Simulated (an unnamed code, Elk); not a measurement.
# LuTlTeSe (model structure): what the settings do to the optical spectrum, part 2 of 2

How far do the settings move the optical read-outs of LuTlTeSe (model structure)? The cell was made here by substitution or stacking, whether or not such a phase is known. It was built so: 1 of the 2 Te atoms of the cell replaced by Se in the R-3m structure of LuTlTe2. The cell is first relaxed with the unnamed code.

Elk 11.2.3 (patched build); DFT, PBEsol, all-electron APW+lo, Dirac cores, scalar-relativistic bands, independent-particle optical response without local fields.

So far. Step 7 (Scissors of 1 eV): ε∞ goes from 10.8 to 8.83. Step 8 (Broadening, 0.05 eV): ε∞ stays at 10.8.

### 10. Ground state for the next step

The same ground state, with the settings of the next step.

This step: DFT, PBEsol, all-electron APW+lo, Dirac cores, scalar-relativistic bands, ground state (Elk 11.2.3 (patched build)).

Contents of elk.in:

```
tasks
  1
  120

xctype
  22

nempty
  24

lorbcnd
  .true.

rgkmax
  7.0

swidth
  0.0018375

maxscl
  100

epsengy
  1e-05

sppath
  './'

avec
  3.9337885268 2.2711738679 14.7813360692
  -3.9337885268 2.2711738679 14.7813360692
  0.0000000000 -4.5423477266 14.7813360707

atoms
  4
  'Tl.in'
  1
  0.9977219419 0.9977219419 0.9977219419   0.000 0.000 0.000
  'Lu.in'
  1
  0.5058093038 0.5058093038 0.5058093038   0.000 0.000 0.000
  'Te.in'
  1
  0.7622730340 0.7622730340 0.7622730340   0.000 0.000 0.000
  'Se.in'
  1
  0.2341957203 0.2341957203 0.2341957203   0.000 0.000 0.000

ngridk
  6 6 6

vkloff
  0.2500 0.5000 0.6250
```

Started as:

```console
OMP_NUM_THREADS=2 elk
```

Numbers of over 12 decimals in the logs are rounded to 6 here.

The program printed:

```text
 -44082.524178098

Density of states at Fermi energy :   0.1040094002E-01
 (states/Hartree/unit cell)

Estimated indirect band gap :   0.2892598501E-01
 from k-point 130 to k-point 90
Estimated direct band gap   :   0.6800856348E-01
 at k-point 130

Charges :
 core                        :    162.0000000
 valence                     :    76.00000000
 interstitial                :    6.682268298
 muffin-tins (core leakage)
  species : 1 (Tl)
   atom 1                    :    79.47180514     (  0.3647349528E-04)
  species : 2 (Lu)
[...]
species : 1 (Tl)
[...]
species : 2 (Lu)
[...]
species : 3 (Te)
   atom 1                    :    50.08026740     (  0.4091195725E-03)
  species : 4 (Se)
   atom 1                    :    32.55190558     (  0.5920140817E-04)
 total in muffin-tins        :    231.3177317
 total calculated charge     :    237.9977210
 total charge                :    238.0000000
 error                       :   0.2278997071E-02

┌──────────────────────────────┐
│ Self-consistent loop stopped │
└──────────────────────────────┘

Warning : core states of species 3 leak from the muffin-tin :   0.4091195725E-03

Wrote STATE.OUT
[key lines of the parts left out:]
total energy                :     -44082.524178098
```

### 11. More empty states

How many empty bands does the window need?

This step: DFT, PBEsol, all-electron APW+lo, Dirac cores, scalar-relativistic bands, independent-particle optical response without local fields (Elk 11.2.3 (patched build)).

elk.in: that of step 10 with these lines changed.

```diff
@@ -1,4 +1,7 @@
 tasks
-  1
-  120
+  121
+
+optcomp
+  1 1
+  3 3
 
@@ -17,9 +20,7 @@
 swidth
-  0.0018375
+  0.0036749
 
-maxscl
-  100
-
-epsengy
-  1e-05
+wplot
+  400 100 0
+  0.0 1.46997
```

Started as:

```console
OMP_NUM_THREADS=2 elk
```

The program printed:

```text
┌─────────────────────────────────┐
│ Elk code version 11.2.3 started │
└─────────────────────────────────┘

Info(readinput): the functional depends on the density's gradient
 muffin-tin radial points multiplied by    2.00000
 (not where nrmtscf is given)

┌────────────────────┐
│ Current task : 121 │
└────────────────────┘

Info(findsymcrys): atomic basis shift (lattice) :
  0.2278058100E-02  0.2278058100E-02  0.2278058100E-02
See GEOMETRY.OUT for new atomic positions

Info(dielectric):
 dielectric tensor written to EPSILON_ij.OUT
 optical conductivity written to SIGMA_ij.OUT
 for components
  i = 1, j = 1
  i = 3, j = 3

┌──────────────────┐
│ Elk code stopped │
└──────────────────┘
```

This step gave:

- electronic dielectric constant ε∞, mean over x, y and z (by symmetry where fewer were run): 10.89
- centre of weight of the strongest loss peak in the window: 16.57 eV

The runs together, line E ∥ x. The Im ε, E ∥ x by photon energy; read off at these points:

```
photon energy (eV)  base run  more empty states
              0.00         0                  0
              0.50    0.0763             0.0763
              1.00     0.181              0.181
              1.50     0.389              0.389
              2.00      1.26               1.26
              2.50      10.5               10.5
              2.70      20.7               20.7
              3.00      11.7               11.7
              3.50      13.6               13.6
              3.80      16.6               16.6
              4.00      16.3               16.3
              4.50      14.1               14.1
              5.00      9.99               9.99
              5.50      7.32               7.32
              6.00      4.51               4.51
              6.50      3.45               3.45
              7.00      3.94               3.94
              7.50      4.93               4.93
              8.00      3.67               3.67
              8.50      2.91               2.91
              9.00      2.78               2.78
              9.50      2.25               2.25
             10.00      1.84               1.84
             10.50      1.52               1.52
             11.00      1.41               1.41
             11.50      1.14               1.14
             12.00      1.09               1.09
             12.50      1.11               1.11
             13.00      1.06               1.06
             13.50     0.876              0.877
             14.00     0.878              0.878
             14.50     0.769              0.769
             15.00     0.771              0.772
             15.50     0.525              0.526
             16.00     0.427              0.428
             16.50     0.402              0.403
             17.00     0.400              0.401
             17.50     0.352              0.353
             18.00     0.344              0.344
```

ε∞ goes from 10.8 to 10.9.

### 12. The ladder

Missteps, static runs and runs along another axis are left out of this table.

The series side by side:

```
no.                    run  electronic dielectric constant ε∞, mean over x, y and z (by symmetry where fewer were run)
  1  independent particles                                                                                       10.80
  2       scissors of 1 eV                                                                                       8.831
  3    broadening, 0.05 eV                                                                                       10.80
  4      more empty states                                                                                       10.89
```

### 13. What came out

```yaml
electronic_dielectric_constant_eps_infinity_mean_over_x_y_and_z_by_symmetry_where_fewer_were_run_independent_particles: 10.8
```

What this shows: ε∞ moves most in “scissors of 1 eV” (-18 %). It changes by under 1 % in “more empty states” and “broadening, 0.05 eV”. On the mesh the gap is 0.79 eV and the least direct gap 1.85 eV, so on this mesh the band edges lie at different points. Across the runs of step 12 the electronic dielectric constant ε∞, mean over x, y and z (by symmetry where fewer were run) runs from 8.83 (scissors of 1 eV) to 10.9 (more empty states). Excitons and phonon-assisted transitions are missing, and so are local fields; PBEsol gaps are as a rule too small, which pulls the onset down and ε∞ up, while the missing spin-orbit coupling works the other way with such heavy atoms. Spin-orbit coupling is left out although heavy atoms are present. The curves end at 18 eV, about where the summed bands run out. In the base run the sum runs over mesh points 0.29 Å⁻¹ apart with no interpolation, so peaks are partly noise of the mesh and static values carry its error. The mesh is shifted off Γ, so gaps read from it can miss the band edges. Besides steps told in other documents, this task had 3 steps that ran out of time; those not told in a step above aren't shown.

[Machine, clock and banner lines and Python warnings are left out of the logs.]

[Logs are printed without paths, hosts, clocks, repeated set-up lines and the standing remarks that a program may print on its own settings, such as how far it seeks lower states.]

[Hosts, paths, dates, database ids (printed as entryN), source tags and the programs' standing remarks are cut or masked in the printed files.]
